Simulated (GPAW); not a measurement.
Consider NaTeH6O6F (R3).

```
Te Na F O H
1.0
     3.05172    1.76191    4.49186
    -3.05172    1.76191    4.49186
     0.00000   -3.52382    4.49186
Te Na F O H
1 1 1 6 6
Direct
  0.99718 0.99718 0.99718
  0.62378 0.62378 0.62378
  0.44386 0.44386 0.44386
  0.84230 0.02899 0.36607
  0.36607 0.84230 0.02899
  0.02899 0.36607 0.84230
  0.17644 0.93520 0.64306
  0.64306 0.17644 0.93520
  0.93520 0.64306 0.17644
  0.67937 0.20118 0.38219
  0.38219 0.67937 0.20118
  0.20118 0.38219 0.67937
  0.04496 0.98352 0.54478
  0.54478 0.04496 0.98352
  0.98352 0.54478 0.04496
```

Absorber: atom 4, with 1 H at 1.03 Å, 1 H at 1.72 Å and 1 Te at 1.96 Å (distorted pyramidal, site symmetry 1). Method: GPAW, LDA, full core hole (charged cell), 15-atom cell with 5.7 Å between holes, 4×4×4 k points, dipole transitions, Gaussian full width 0.9 eV up to 4 eV, rising linearly to 3.5 eV at 25 eV.

Predict the near-edge structure at the O K edge.

Main maxima up to 24 eV above the zero (height): 0.5 eV (1.94), 5.1 eV (1.76), 7.6 eV (2.59) and 23.2 eV (0.85). A K edge sees empty p states on the absorber. The total-energy difference plus the lowest empty eigenvalue puts the zero at 534.82 eV. One term is added: -8.83 eV, since the hole is spin-paired here and a spin-polarised one costs that much less in the free atom (computed apart). The photon energy is then 525.99 eV. The functional and the charged cell's background leave an error in such absolute values: in the free atom LDA prices this hole 4.1 eV below PBE (computed apart), and PBE is itself good to a few eV.

The O K spectrum (energy from the lowest empty level; intensity scaled to a mean of 1 over the first 20 eV; polarised curves are means over the symmetry-equivalent atoms):

| E (eV) | isotropic | ε ⊥ c | ε ∥ c |
| --- | --- | --- | --- |
| -2.00 | 0.00 | 0.00 | 0.00 |
| -1.25 | 0.00 | 0.00 | 0.00 |
| -0.50 | 0.07 | 0.08 | 0.06 |
| 0.25 | 1.51 | 1.62 | 1.29 |
| 1.00 | 0.95 | 1.01 | 0.83 |
| 1.75 | 0.02 | 0.02 | 0.01 |
| 2.50 | 0.00 | 0.00 | 0.00 |
| 3.25 | 0.03 | 0.03 | 0.02 |
| 4.00 | 0.70 | 0.74 | 0.62 |
| 4.75 | 1.67 | 1.76 | 1.50 |
| 5.50 | 1.67 | 1.85 | 1.31 |
| 6.25 | 1.66 | 1.93 | 1.13 |
| 7.00 | 2.23 | 2.55 | 1.59 |
| 7.75 | 2.56 | 2.73 | 2.24 |
| 8.50 | 2.19 | 2.19 | 2.19 |
| 9.25 | 1.83 | 1.92 | 1.67 |
| 10.00 | 1.63 | 1.83 | 1.24 |
| 10.75 | 1.35 | 1.53 | 0.97 |
| 11.50 | 0.94 | 1.02 | 0.76 |
| 12.25 | 0.68 | 0.71 | 0.62 |
| 13.00 | 0.58 | 0.59 | 0.56 |
| 13.75 | 0.47 | 0.47 | 0.49 |
| 14.50 | 0.40 | 0.38 | 0.42 |
| 15.25 | 0.40 | 0.40 | 0.42 |
| 16.00 | 0.46 | 0.46 | 0.45 |
| 16.75 | 0.52 | 0.53 | 0.50 |
| 17.50 | 0.57 | 0.59 | 0.54 |
| 18.25 | 0.61 | 0.63 | 0.57 |
| 19.00 | 0.62 | 0.64 | 0.59 |
| 19.75 | 0.63 | 0.64 | 0.59 |
| 20.50 | 0.66 | 0.69 | 0.61 |
| 21.25 | 0.73 | 0.77 | 0.65 |
| 22.00 | 0.80 | 0.84 | 0.71 |
| 22.75 | 0.84 | 0.89 | 0.75 |
| 23.50 | 0.85 | 0.88 | 0.78 |
| 24.25 | 0.82 | 0.84 | 0.79 |
| 25.00 | 0.79 | 0.79 | 0.79 |
| 25.75 | 0.75 | 0.74 | 0.77 |
| 26.50 | 0.73 | 0.72 | 0.75 |
| 27.25 | 0.71 | 0.70 | 0.73 |
| 28.00 | 0.70 | 0.70 | 0.71 |
| 28.75 | 0.69 | 0.69 | 0.69 |
| 29.50 | 0.69 | 0.69 | 0.69 |
| 30.25 | 0.70 | 0.70 | 0.71 |
| 31.00 | 0.72 | 0.71 | 0.75 |
| 31.75 | 0.74 | 0.71 | 0.81 |

The crystal has 2 inequivalent O sites and not all are shown here, while a measurement adds them all. The holes are only 5.7 Å apart, so the shape is probably not converged with cell size; no larger cell was run here. The mesh is coarse (0.32 Å⁻¹ between points), so small maxima may be mesh ripples. Lifetime broadening is put in by hand, and intensities beyond about 20 eV depend on it and on the partial waves. The structure is a computed Materials Project entry and may be a hypothetical form.

Wall times of the underlying runs (GPAW, LDA, NaTeH6O6F, 15 atoms, k-mesh 4×4×4, cutoff 500 eV), all on 4 MPI ranks of Intel Xeon Platinum 8488C (Sapphire Rapids), shared host:

| run | spectrum's k-mesh | empty bands | core hole | wall time |
| --- | --- | --- | --- | --- |
| SCF | – | – | – | 23 s |
| core-level spectrum | 4×4×4 | 89 | FCH | 66 s |

[Banner, clock and machine lines of the logs are left out without a mark of their own.]

[Logs are printed without paths, hosts, clocks, repeated set-up lines and the standing remarks that a program may print on its own settings, such as how far it seeks lower states.]

[Hosts, paths, dates, database ids (printed as entryN), source tags and the programs' standing remarks are cut or masked in the printed files.]

[Lists of maxima count a maximum above −3 eV only where it reaches 4 % of the highest in the window and stands out from its surroundings by 2 % of it (1.5 % where it reaches 55 %); shoulders and weaker maxima are passed over, and of the rest the first, up to two pre-edge ones and the few strongest are named.]
